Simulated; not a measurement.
# Charge state −1 of V_O in CaO (Fm-3m)

Wanted: the geometry of V_O at charge −1 in CaO (Fm-3m), and the states that it brings. We take a cell of 54 host atoms with 1 O taken out.

Main program and level: unnamed code; plane-wave PAW DFT, r2SCAN; relaxation and single points of a defect supercell at fixed charge in a uniform background.

### 1. The structure

The cell holds 53 atoms: 27 Ca and 26 O. Its edges and angles: a = 10.325 Å, b = 10.325 Å, c = 10.325 Å, α = 60.0°, β = 60.0°, γ = 60.0°. It derives from CaO (space group Fm-3m). Nearest the centre at fractional (0.500, 0.500, 0.500): Ca28 at 2.43 Å, Ca32 at 2.43 Å, Ca44 at 2.43 Å, Ca34 at 2.43 Å, Ca50 at 2.43 Å, Ca46 at 2.43 Å, O12 at 3.44 Å, O16 at 3.44 Å. The cell carries charge −1.

Screening for the image-charge correction: ε∞ = 3.85, ε0 = 16.67, computed on the host (DFPT, PBEsol, on the r2SCAN cell), and a cell off the functional's own equilibrium shifts the ionic part.

The relaxed host is scaled by +1.5 % along all axes; the dielectric constants are those of the unstrained host.

The cell's shortest repeat is 10.3 Å.

Spin is on, and the cell's moment is fixed at 1 μB.

### 2. Relaxing the atoms, r2SCAN

Each atom starts 0.05 Å or so off its site in a random direction: a symmetric start keeps its symmetry, and would miss off-centre moves and Jahn–Teller distortions. Forces are taken at one point at (¼, ¼, ¼). The cell holds 1 electron more than the neutral one, with a uniform background that keeps it neutral on the whole. The electron count is odd, so at least one spin is unpaired; this run locks the moment at 1 μB.

Contents of qm1_M1.relax/input.yaml:

```yaml
crystal:
  lattice:
    - [0.0, 7.30097332, 7.30097332]
    - [7.30097332, 0.0, 7.30097332]
    - [7.30097332, 7.30097332, 0.0]
  atoms:
    - { symbol: Ca, position: [0.0, 0.0, 0.0] }
    - { symbol: O, position: [0.16666667, 0.16666667, 0.16666667] }
    - { symbol: Ca, position: [0.0, 0.0, 0.33333333] }
    - { symbol: O, position: [0.16666667, 0.16666667, 0.5] }
    - { symbol: Ca, position: [0.0, 0.0, 0.66666667] }
    - { symbol: O, position: [0.16666667, 0.16666667, 0.83333333] }
    - { symbol: Ca, position: [0.0, 0.33333333, 0.0] }
    - { symbol: O, position: [0.16666667, 0.5, 0.16666667] }
    - { symbol: Ca, position: [0.0, 0.33333333, 0.33333333] }
    - { symbol: O, position: [0.16666667, 0.5, 0.5] }
    - { symbol: Ca, position: [0.0, 0.33333333, 0.66666667] }
    - { symbol: O, position: [0.16666667, 0.5, 0.83333333] }
    - { symbol: Ca, position: [0.0, 0.66666667, 0.0] }
    - { symbol: O, position: [0.16666667, 0.83333333, 0.16666667] }
    - { symbol: Ca, position: [0.0, 0.66666667, 0.33333333] }
    - { symbol: O, position: [0.16666667, 0.83333333, 0.5] }
    - { symbol: Ca, position: [0.0, 0.66666667, 0.66666667] }
    - { symbol: O, position: [0.16666667, 0.83333333, 0.83333333] }
    - { symbol: Ca, position: [0.33333333, 0.0, 0.0] }
    - { symbol: O, position: [0.5, 0.16666667, 0.16666667] }
    - { symbol: Ca, position: [0.33333333, 0.0, 0.33333333] }
    - { symbol: O, position: [0.5, 0.16666667, 0.5] }
    - { symbol: Ca, position: [0.33333333, 0.0, 0.66666667] }
    - { symbol: O, position: [0.5, 0.16666667, 0.83333333] }
    - { symbol: Ca, position: [0.33333333, 0.33333333, 0.0] }
    - { symbol: O, position: [0.5, 0.5, 0.16666667] }
    - { symbol: Ca, position: [0.33333333, 0.33333333, 0.33333333] }
    - { symbol: Ca, position: [0.33333333, 0.33333333, 0.66666667] }
    - { symbol: O, position: [0.5, 0.5, 0.83333333] }
    - { symbol: Ca, position: [0.33333333, 0.66666667, 0.0] }
    - { symbol: O, position: [0.5, 0.83333333, 0.16666667] }
    - { symbol: Ca, position: [0.33333333, 0.66666667, 0.33333333] }
    - { symbol: O, position: [0.5, 0.83333333, 0.5] }
    - { symbol: Ca, position: [0.33333333, 0.66666667, 0.66666667] }
    - { symbol: O, position: [0.5, 0.83333333, 0.83333333] }
    - { symbol: Ca, position: [0.66666667, 0.0, 0.0] }
    - { symbol: O, position: [0.83333333, 0.16666667, 0.16666667] }
    - { symbol: Ca, position: [0.66666667, 0.0, 0.33333333] }
    - { symbol: O, position: [0.83333333, 0.16666667, 0.5] }
    - { symbol: Ca, position: [0.66666667, 0.0, 0.66666667] }
    - { symbol: O, position: [0.83333333, 0.16666667, 0.83333333] }
    - { symbol: Ca, position: [0.66666667, 0.33333333, 0.0] }
    - { symbol: O, position: [0.83333333, 0.5, 0.16666667] }
    - { symbol: Ca, position: [0.66666667, 0.33333333, 0.33333333] }
    - { symbol: O, position: [0.83333333, 0.5, 0.5] }
    - { symbol: Ca, position: [0.66666667, 0.33333333, 0.66666667] }
    - { symbol: O, position: [0.83333333, 0.5, 0.83333333] }
    - { symbol: Ca, position: [0.66666667, 0.66666667, 0.0] }
    - { symbol: O, position: [0.83333333, 0.83333333, 0.16666667] }
    - { symbol: Ca, position: [0.66666667, 0.66666667, 0.33333333] }
    - { symbol: O, position: [0.83333333, 0.83333333, 0.5] }
    - { symbol: Ca, position: [0.66666667, 0.66666667, 0.66666667] }
    - { symbol: O, position: [0.83333333, 0.83333333, 0.83333333] }
  host:
    repeats: [3, 3, 3]
    atoms:
      - { symbol: Ca, position: [0.0, 0.0, 0.0] }
      - { symbol: O, position: [0.5, 0.5, 0.5] }
total_charge: -1
basis:
  ecutwfc: 500
  xc_grid: 2
hamiltonian:
  xc: r2scan
  pseudopotentials: { kind: paw, paw: { folder: soft_1 } }
kpoints:
  mp_grid: { grid: [1, 1, 1], shift: [0.25, 0.25, 0.25] }
magnetization:
  spin_polarized: true
  initial_magnetization: 1
  spin_locking: { lock_magnetization: hard }
scf:
  occupations: { method: fixed }
  max_iter: 60
output:
  forces: true
  charged_corrections:
    epsilon: 3.85
    static_epsilon: 16.67
    defect_position: [0.5, 0.5, 0.5]
relax:
  f_tol: 0.02
  max_steps: 80
  random_displacement: { amplitude: 0.05, seed: 8285 }
checkpoint:
  write: "../qm1_M1.relax.run"
  compress: false
  write_wavefunctions: true
  write_every: 100000
```

Launch:

```
dft run input.yaml --threads 4 --pin off --max-ram 15073MiB --backend cpu --events-out ev --progress --plain --runs-dir out
```

Numbers of over 12 decimals in the logs are rounded to 6 here.

Output:

```text
[... repeated set-up lines and file paths are left out, and long positions are rounded to six places ...]
Warning: This run holds its total moment fixed (magnetization.spin_locking.lock_magnetization: hard) and mixes its density by anderson or broyden (scf.mixing.algorithm, typed or taken by auto). [...]
Engine: dft, aarch64-unknown-linux-gnu
Pseudopotentials: kind: paw
Pseudopotential: Ca, paw, valence charge 10, recommended cutoff 500 eV (meta_gga), soft_1/Ca.paw
Pseudopotential: O, paw, valence charge 6, recommended cutoff 500 eV (meta_gga), soft_1/O.paw
Functional definition: r2SCAN
  parameter k0 = 0.174
  parameter k1 = 0.065
  parameter a1 = 4.9479
  exchange = r2scan_x(k0 = k0, k1 = k1, a1 = a1)
  correlation = r2scan_c
Crystal: 53 atoms, lattice volume = 778.345 Å³
Basis set: ecut = 500 eV, 19795 PW (Γ), exchange–correlation on 160×160×160 points (8 copies of the dense FFT grid, shifted against one another)
Bands: 267, of which v1, the nominal top of the filled ones, is band 214 counted from 1 (213 counted from 0)
Symmetry: 1 space group operations
k-points: 1
Non-local potential: Ca, projectors of the file, l = 0: 3, l = 1: 2, l = 2: 2
Non-local potential: O, projectors of the file, l = 0: 2, l = 1: 2, l = 2: 1
PAW form: soft (Blöchl's): semilocal exchange-correlation on the pseudo side does not see the compensation charge
PAW frozen core: Ca, regenerated for the run's functional (the file was generated under x = pbe(κ = 0.804, μ = 0.219515), c = pbe(β = 0.066725))
PAW frozen core: O, regenerated for the run's functional (the file was generated under x = pbe(κ = 0.804, μ = 0.219515), c = pbe(β = 0.066725))
PAW one-centre angular grid: Ca, 302 points (default); XC on 160 Gauss nodes
PAW one-centre angular grid: O, 302 points (default); XC on 160 Gauss nodes
Initial density: superposition of atomic densities (chi_scale 0.1, normalization cell, long waves kept (reshape's long-wave potential 0.33 eV rms))
Starting moments: Σ|m| = 1 μB on 53 of 53 sites
Initial wavefunctions: pseudopotential atomic-orbital guess
Functional: x = r2scan, c = r2scan; τ floored in thin density (d = 2e-4 eV/Å³)
SCF iter   1: F=—  HF=-64062.453725 eV  |F-HF|=—  |Δ(HF+E_count)|=         —  Δρ=4.84e-2 (↑4.84e-2 ↓4.75e-2)  dr2=7.01e1  dr2_τ=3.24e-1  dr2_m=2.04e-2  M=1.000 μB ∫|m|=1.015 μB  β_m=1.20  ethr=3.10e-3  ⟨swp⟩=9.0  Hψ=2834  notcnv=0  defer=98
preconditioner: auto → Resta (q_TF=auto, 2.469 Å⁻¹)  ε∞=3.0  [insulator: Δε(μ)=0.191 eV  Ē_g=18.002 eV  n_scr=180 (ndim 8)  ℏωp=25.7 eV  f_vac=0.000  ε∞_Penn≈3.0]
spin=Collinear: Resta preconditioning applied to the charge; magnetization (m = ρ↑ − ρ↓) channel mixes plain (no charge-response kernel on spin).
SCF iter   2: F=—  HF=-64053.416484 eV  |F-HF|=—  |Δ(HF+E_count)|=    9.04e0  Δρ=1.75e-2 (↑1.74e-2 ↓1.75e-2)  dr2=1.14e1  dr2_τ=2.71e-1  dr2_m=1.59e-3  M=1.000 μB ∫|m|=1.066 μB  β_m=1.20  ethr=3.10e-3  ⟨swp⟩=5.0  Hψ=1205  notcnv=0  defer=105  κ⁻¹=1.0e0(r=1)
SCF iter   3: F=—  HF=-64053.129541 eV  |F-HF|=—  |Δ(HF+E_count)|=   2.87e-1  Δρ=1.11e-2 (↑1.11e-2 ↓1.11e-2)  dr2=4.58e0  dr2_τ=4.64e-2  dr2_m=1.41e-3  M=1.000 μB ∫|m|=1.106 μB  β_m=1.20  ethr=2.66e-3  ⟨swp⟩=4.0  Hψ=1058  notcnv=0  defer=101  κ⁻¹=2.9e-2(r=2)
SCF iter   4: F=—  HF=-64054.429236 eV  |F-HF|=—  |Δ(HF+E_count)|=    1.30e0  Δρ=4.89e-3 (↑4.89e-3 ↓4.87e-3)  dr2=7.29e-1  dr2_τ=9.16e-3  dr2_m=5.85e-4  M=1.000 μB ∫|m|=1.175 μB  β_m=1.20  ethr=1.07e-3  ⟨swp⟩=4.0  Hψ=1216  notcnv=0  defer=103  κ⁻¹=6.1e-3(r=3)
SCF iter   5: F=—  HF=-64054.653581 eV  |F-HF|=—  |Δ(HF+E_count)|=   2.24e-1  Δρ=2.65e-3 (↑2.65e-3 ↓2.65e-3)  dr2=1.50e-1  dr2_τ=3.19e-3  dr2_m=1.80e-4  M=1.000 μB ∫|m|=1.155 μB  β_m=1.20  ethr=1.71e-4  ⟨swp⟩=3.0  Hψ=1011  notcnv=0  defer=102  κ⁻¹=8.4e-4(r=4)
SCF iter   6: F=—  HF=-64054.699067 eV  |F-HF|=—  |Δ(HF+E_count)|=   4.55e-2  Δρ=7.80e-4 (↑7.50e-4 ↓7.80e-4)  dr2=1.15e-2  dr2_τ=2.53e-4  dr2_m=2.19e-4  M=1.000 μB ∫|m|=1.153 μB  β_m=1.20  ethr=3.50e-5  ⟨swp⟩=3.5  Hψ=697  notcnv=0  defer=103  κ⁻¹=1.1e-4(r=5)
SCF iter   7: F=—  HF=-64054.705306 eV  |F-HF|=—  |Δ(HF+E_count)|=   6.24e-3  Δρ=3.22e-4 (↑3.22e-4 ↓2.85e-4)  dr2=2.10e-3  dr2_τ=6.16e-5  dr2_m=2.81e-5  M=1.000 μB ∫|m|=1.162 μB  β_m=1.20  ethr=2.69e-6  ⟨swp⟩=2.0  Hψ=628  notcnv=0  defer=103  κ⁻¹=3.9e-5(r=6)
SCF iter   8: F=—  HF=-64054.708571 eV  |F-HF|=—  |Δ(HF+E_count)|=   3.26e-3  Δρ=1.71e-4 (↑1.61e-4 ↓1.71e-4)  dr2=4.41e-4  dr2_τ=1.95e-5  dr2_m=3.69e-6  M=1.000 μB ∫|m|=1.160 μB  β_m=1.20  ethr=4.91e-7  ⟨swp⟩=3.0  Hψ=993  notcnv=0  defer=103  κ⁻¹=7.8e-6(r=7)
SCF iter   9: F=—  HF=-64054.709084 eV  |F-HF|=—  |Δ(HF+E_count)|=   5.13e-4  Δρ=8.95e-5 (↑8.95e-5 ↓8.95e-5)  dr2=1.18e-4  dr2_τ=5.19e-6  dr2_m=8.44e-7  M=1.000 μB ∫|m|=1.157 μB  β_m=1.20  ethr=1.03e-7  ⟨swp⟩=2.5  Hψ=854  notcnv=0  defer=103  κ⁻¹=1.2e-6(r=8)
SCF iter  10: F=—  HF=-64054.709195 eV  |F-HF|=—  |Δ(HF+E_count)|=   1.11e-4  Δρ=4.39e-5 (↑4.39e-5 ↓4.22e-5)  dr2=3.17e-5  dr2_τ=9.55e-7  dr2_m=3.48e-7  M=1.000 μB ∫|m|=1.156 μB  β_m=1.20  ethr=2.75e-8  ⟨swp⟩=2.5  Hψ=948  notcnv=0  defer=103  κ⁻¹=2.5e-6(r=8)
SCF iter  11: F=—  HF=-64054.709213 eV  |F-HF|=—  |Δ(HF+E_count)|=   1.77e-5  Δρ=1.47e-5 (↑1.35e-5 ↓1.47e-5)  dr2=6.11e-6  dr2_τ=6.12e-8  dr2_m=7.75e-8  M=1.000 μB ∫|m|=1.156 μB  β_m=1.20  ethr=2.34e-9  ⟨swp⟩=6.0  Hψ=1401  notcnv=0  κ⁻¹=1.2e-6(r=8)
SCF iter  12: F=-64054.709215 eV  HF=-64054.709214 eV  |F-HF|=5.50e-7  |Δ(HF+E_count)|=   1.55e-6  Δρ=6.05e-6 (↑5.31e-6 ↓6.05e-6)  dr2=1.09e-6  dr2_τ=1.46e-8  dr2_m=1.44e-8  M=1.000 μB ∫|m|=1.156 μB  ethr=1.43e-9  ⟨swp⟩=4.0  Hψ=975  notcnv=0
SCF 1 converged in 12 iterations: F = -64054.709215 eV  dr2 = 1.09e-6
  greatest PAW one-centre occupation: 0.995 electrons in one spin orbital (limit 2), on the Ca atom at site 49 (counted from 0), in its partial waves of l = 0
relax step   1: F+E_penalty+E_count = -64054.70921493 eV  Δ(F+E_penalty+E_count) = +0.000e0 eV  max|allowed force component| = 7.802e-1 eV/Å  Δτ_max = 0.0000 Å  (12 SCF iters, dr2 threshold 1.00e-5 eV, accepted)
[... the SCF cycles and remarks between the steps are left out from here to the last step ...]
relax step   2: F+E_penalty+E_count = -64054.82198904 eV  Δ(F+E_penalty+E_count) = -1.128e-1 eV  max|allowed force component| = 9.392e-1 eV/Å  Δτ_max = 0.1984 Å  (9 SCF iters, dr2 threshold 3.80e-5 eV, accepted)
relax step   3: F+E_penalty+E_count = -64055.27713514 eV  Δ(F+E_penalty+E_count) = -4.551e-1 eV  max|allowed force component| = 7.574e-2 eV/Å  Δτ_max = 0.1012 Å  (7 SCF iters, dr2 threshold 5.51e-5 eV, accepted)
[...]
SCF iter   4: F=—  HF=-64055.280010 eV  |F-HF|=—  |Δ(HF+E_count)|=   6.03e-6  Δρ=5.26e-5 (↑5.17e-5 ↓5.26e-5)  dr2=5.86e-5  dr2_τ=1.49e-6  dr2_m=2.94e-8  M=1.000 μB ∫|m|=1.142 μB  β_m=1.20  ethr=1.16e-7  ⟨swp⟩=2.0  Hψ=806  notcnv=0  defer=96  κ⁻¹=1.2e-3(r=3)
SCF iter   5: F=—  HF=-64055.281466 eV  |F-HF|=—  |Δ(HF+E_count)|=   1.46e-3  Δρ=2.37e-5 (↑2.34e-5 ↓2.37e-5)  dr2=1.41e-5  dr2_τ=2.92e-7  dr2_m=1.35e-8  M=1.000 μB ∫|m|=1.142 μB  β_m=1.20  ethr=1.37e-8  ⟨swp⟩=3.0  Hψ=811  notcnv=0  defer=96  κ⁻¹=2.2e-4(r=4)
SCF iter   6: F=—  HF=-64055.281466 eV  |F-HF|=—  |Δ(HF+E_count)|=   5.85e-7  Δρ=6.52e-6 (↑6.35e-6 ↓6.52e-6)  dr2=9.51e-7  dr2_τ=2.49e-8  dr2_m=1.26e-8  M=1.000 μB ∫|m|=1.142 μB  β_m=1.20  ethr=3.31e-9  ⟨swp⟩=2.0  Hψ=800  notcnv=0  defer=96  κ⁻¹=2.2e-5(r=5)
SCF iter   7: F=—  HF=-64055.281467 eV  |F-HF|=—  |Δ(HF+E_count)|=   2.41e-7  Δρ=4.79e-6 (↑4.79e-6 ↓4.71e-6)  dr2=2.92e-7  dr2_τ=1.11e-8  dr2_m=3.94e-9  M=1.000 μB ∫|m|=1.142 μB  β_m=1.20  ethr=2.23e-10  ⟨swp⟩=2.0  Hψ=596  notcnv=0  defer=96  κ⁻¹=8.3e-6(r=6)
SCF iter   8: F=—  HF=-64055.281467 eV  |F-HF|=—  |Δ(HF+E_count)|=   1.66e-7  Δρ=2.32e-6 (↑2.32e-6 ↓2.15e-6)  dr2=7.61e-8  dr2_τ=2.12e-9  dr2_m=1.07e-9  M=1.000 μB ∫|m|=1.142 μB  β_m=1.20  ethr=2.34e-11  ⟨swp⟩=4.0  Hψ=1399  notcnv=0  κ⁻¹=1.4e-6(r=7)
SCF iter   9: F=-64055.281467 eV  HF=-64055.281467 eV  |F-HF|=1.25e-8  |Δ(HF+E_count)|=   3.94e-8  Δρ=1.51e-6 (↑1.51e-6 ↓1.30e-6)  dr2=4.83e-8  dr2_τ=6.84e-10  dr2_m=2.33e-10  M=1.000 μB ∫|m|=1.142 μB  ethr=1.78e-11  ⟨swp⟩=3.0  Hψ=972  notcnv=0
SCF 5 converged in 9 iterations: F = -64055.281467 eV  dr2 = 4.83e-8
relax step   5: F+E_penalty+E_count = -64055.28146684 eV  Δ(F+E_penalty+E_count) = -4.332e-3 eV  max|allowed force component| = 1.499e-2 eV/Å  Δτ_max = 0.0081 Å  (9 SCF iters, accepted)
NSCF: frozen V_eff on 1 k-points
the band table was solved once a step of the walk had ended and its energy, with any forces and stress, was formed, with the checks that follow a solve (2437 applications of the Hamiltonian). They found nothing against the state; [...]
iter 1 solved again at ethr=1.14e-11 eV; its pass at ethr=3.10e-3 eV (dr2=4.85e-8 eV) is discarded
SCF iter   1: F=—  HF=-64055.281467 eV  |F-HF|=—  |Δ(HF+E_count)|=         —  Δρ=1.51e-6 (↑1.51e-6 ↓1.30e-6)  dr2=4.82e-8  dr2_τ=6.88e-10  dr2_m=2.47e-10  M=1.000 μB ∫|m|=1.142 μB  β_m=1.20  ethr=1.14e-11  ⟨swp⟩=1.0  Hψ=1490  notcnv=0
SCF iter   2: F=-64055.281467 eV  HF=-64055.281467 eV  |F-HF|=8.75e-9  |Δ(HF+E_count)|=   8.27e-9  Δρ=1.22e-6 (↑1.22e-6 ↓1.06e-6)  dr2=3.57e-8  dr2_τ=4.04e-10  dr2_m=1.07e-10  M=1.000 μB ∫|m|=1.142 μB  ethr=1.13e-11  ⟨swp⟩=3.0  Hψ=971  notcnv=0
SCF 6 converged in 2 iterations: F = -64055.281467 eV  dr2 = 3.57e-8
NSCF: frozen V_eff on 1 k-points
the band table was solved once a step of the walk had ended and its energy, with any forces and stress, was formed, with the checks that follow a solve (1745 applications of the Hamiltonian). They found nothing against the state; [...]
SCF converged after 2 iterations
Stability not checked: this state was not tested for a lower state beside it, because the mixer in use, unlike msr1, does not test its closes by its own steps (another_mixer; see scf.mixing.algorithm and scf.lower_state_search)
Magnetization: 1.0000 μB (214.0000 up, 213.0000 down)
Absolute magnetization: 1.1436 μB (∫|ρ↑−ρ↓|, with the PAW one-centre terms)
Spin contamination: 0.0004 ħ² per cell (⟨S²⟩ above its minimum at these occupations)
Per-site moments (μB) at R_I (Å): [(0.014016, 1.000187), (-0.00143453, 1.003952), (0.015114, 0.997354), [... 50 left out ...]
Free energy (F): -64055.281467 eV
Harris-Foulkes:  -64055.281467 eV  (|F-HF|=8.75e-9)
Internal energy: -64055.281467 eV  (E = F + TS)
E sigma→0 (E₀):  -64055.281467 eV
Fermi energy:    11.428103 (↑ 11.428103, ↓ 9.901347) eV
--- Per-component energies (eV) ---
  E_band       = -3316.728844
  E_kinetic    = 11331.938187
  E_local      = -24878.738489  (includes V_loc(G=0)·N_el)
  E_nonlocal   = 3761.430880
  E_hartree    = 8316.864778
  E_xc         = -5329.312847
  E_vxc        = -7588.922193  (∫ρ·V_xc dr)
  E_paw        = -27798.891291  (= ΣΔE_a)
  E_vpaw       = -3043.558778  (= ΣTr[D̂ρ^β])
  E_aug_tail   = 0.006030  (compensation charges beyond the density's cutoff)
  E_vtau       = 467.386011  (kinetic-family band-sum trace: ∫τ·v_τ [+ j·A + Jᵃ·Aᵃ] dr)
  E_ewald      = -29451.790277
  E_core_change = -6.788439  (= ΣΔE_core)
  E_smearing   = -0.000000  (= −TS)
  E_closure    = 0.000000  (closes the sum)
  E_deformation_potential = -18.348580  (in the stress; not in F)
  Σ components = -64055.281467   (vs F -64055.281467, Δ=0.00e0)
--- Forces (eV/Å), atoms counted from 1 ---
  atom   1  Ca     0.00295303     0.00264343    -0.00124023
  atom   2  O      0.00335941    -0.00557672     0.00316666
  [... 9 atoms left out ...]
  atom  12  O     -0.01076611    -0.00186834     0.00251351
  [... 3 atoms left out ...]
  atom  16  O     -0.00660588     0.00217720    -0.00145412
  [... 11 atoms left out ...]
  atom  28  Ca     0.00097380    -0.00098654    -0.00715217
  atom  29  O     -0.01496931    -0.01003927     0.00551309
  [... 1 atom left out ...]
  atom  31  O      0.00488822     0.00552646     0.00330836
  atom  32  Ca     0.00316109    -0.00289790    -0.00771418
  [... 1 atom left out ...]
  atom  34  Ca     0.00618084     0.00260060     0.00480940
  [... 9 atoms left out ...]
  atom  44  Ca     0.00424172     0.00547640    -0.00581089
  [... 1 atom left out ...]
  atom  46  Ca     0.00150123     0.00025870    -0.00407688
  [... 3 atoms left out ...]
  atom  50  Ca    -0.00334639     0.00442141     0.00252031
  [... 3 atoms left out ...]
  max |Σ_I F_I| component: 1.25e-3 eV/Å
--- Charged-cell corrections in eV (Makov–Payne, q = -1.000 e, ε = 16.670) ---
  F (periodic)     = -64055.281467  (uncorrected; the corrections below are reported, never added to it)
  E_corr1          = +0.135613  (monopole, q²α_M/2εL)
  F Makov-Payne    = -64055.145854  (F + E_corr1; no measured alignment; for a localised charge, not one spread in a band: unchecked)
  no potential alignment in this run, which stands beside a crystal: run the host's input off dft write-host-input, and read the two finished runs by dft place-levels (neither reads a slab, a wire or a sheet, whose cell leaves a vacuum)
--- Band table (eV) ---
  k-point 0 ↑: bands = ["-32.3566", "-32.3217", "-32.3182", "-32.3129", [... 259 left out ...] "14.9692", "14.9915", "15.0064", "15.0182"]
  k-point 0 ↓: bands = ["-32.3354", "-32.3009", "-32.2962", "-32.2905", [... 259 left out ...] "14.9937", "15.0388", "15.0404", "15.0499"]
--- Relaxed structure (5 steps of the walk, 4 accepted, 0 SCFs on fresh bases) ---
  F+E_penalty+E_count = -64055.28146684 eV   max|allowed force component| = 1.499e-2 eV/Å
  atoms:
    - { symbol: Ca, position: [0.000562, 0.000517, -0.000582] }
    - { symbol: O, position: [0.167166, 0.166967, 0.166141] }
    [... 9 atoms left out ...]
    - { symbol: O, position: [0.165612, 0.500600, 0.834516] }
    [... 3 atoms left out ...]
    - { symbol: O, position: [0.165698, 0.835413, 0.499520] }
    [... 11 atoms left out ...]
    - { symbol: Ca, position: [0.328555, 0.329314, 0.670871] }
    - { symbol: O, position: [0.501089, 0.500355, 0.834230] }
    [... 1 atom left out ...]
    - { symbol: O, position: [0.500546, 0.835327, 0.164548] }
    - { symbol: Ca, position: [0.329410, 0.672095, 0.327158] }
    [... 1 atom left out ...]
    - { symbol: Ca, position: [0.328843, 0.671839, 0.671729] }
    [... 9 atoms left out ...]
    - { symbol: Ca, position: [0.672211, 0.328493, 0.327835] }
    [... 1 atom left out ...]
    - { symbol: Ca, position: [0.672732, 0.329149, 0.670702] }
    [... 3 atoms left out ...]
    - { symbol: Ca, position: [0.671710, 0.672859, 0.327924] }
    [... 3 atoms left out ...]
```

Elapsed: 3.1 min, on 4 threads of Arm Neoverse V2, shared host; peak memory 3.3 GiB; 12 min of CPU time.

The steps of the relaxation:

```csv
step,energy less that of the first step (eV),largest force component (eV/Å)
1,0.0000,0.7802
2,-0.1128,0.9392
3,-0.5679,0.0757
4,-0.5659,0.0730
5,-0.5723,0.0150
```

Relaxation step 4 was tried and not accepted.

The atoms that moved most (Å, from the sites as typed, ahead of the random displacement, the mean shift of all atoms taken out):

| atom | dx | dy | dz | length |
| --- | --- | --- | --- | --- |
| Ca44 | -0.076 | 0.000 | -0.003 | 0.076 |
| Ca34 | 0.075 | 0.004 | -0.003 | 0.075 |
| Ca50 | 0.006 | -0.003 | 0.074 | 0.074 |
| Ca32 | -0.006 | -0.074 | 0.003 | 0.074 |
| Ca46 | -0.001 | 0.074 | 0.006 | 0.074 |
| Ca28 | 0.001 | -0.004 | -0.072 | 0.072 |
| O12 | 0.013 | 0.001 | -0.011 | 0.017 |
| O29 | 0.009 | 0.014 | 0.002 | 0.017 |

The largest force component ends at 0.0150 eV/Å, within the tolerance of 0.02 eV/Å. The energy fell by 0.57 eV, counted from the randomly displaced start.

The atoms nearest to the centre after the run:

```
atom  distance (Å)
Ca28         2.498
Ca32         2.507
Ca46         2.507
Ca34         2.508
Ca44         2.509
Ca50         2.516
 O24         3.449
 O22         3.449
 O10         3.450
 O12         3.453
 O26         3.456
 O39         3.456
 O16         3.457
 O29         3.458
 O45         3.460
 O31         3.463
```

(Part 1 of 2 ends here.)

[Logs are printed without paths, hosts, clocks, repeated set-up lines and the standing remarks that a program may print on its own settings, such as how far it seeks lower states.]

[Hosts, paths, dates, database ids (printed as entryN), source tags and the programs' standing remarks are cut or masked in the printed files.]

[A defect's name tells the site on which it was built; relaxed atoms can leave that site.]

[For some hosts the program warned that the k-mesh of the response run may be too coarse for force constants and the static dielectric constant; such warnings are not shown here.]
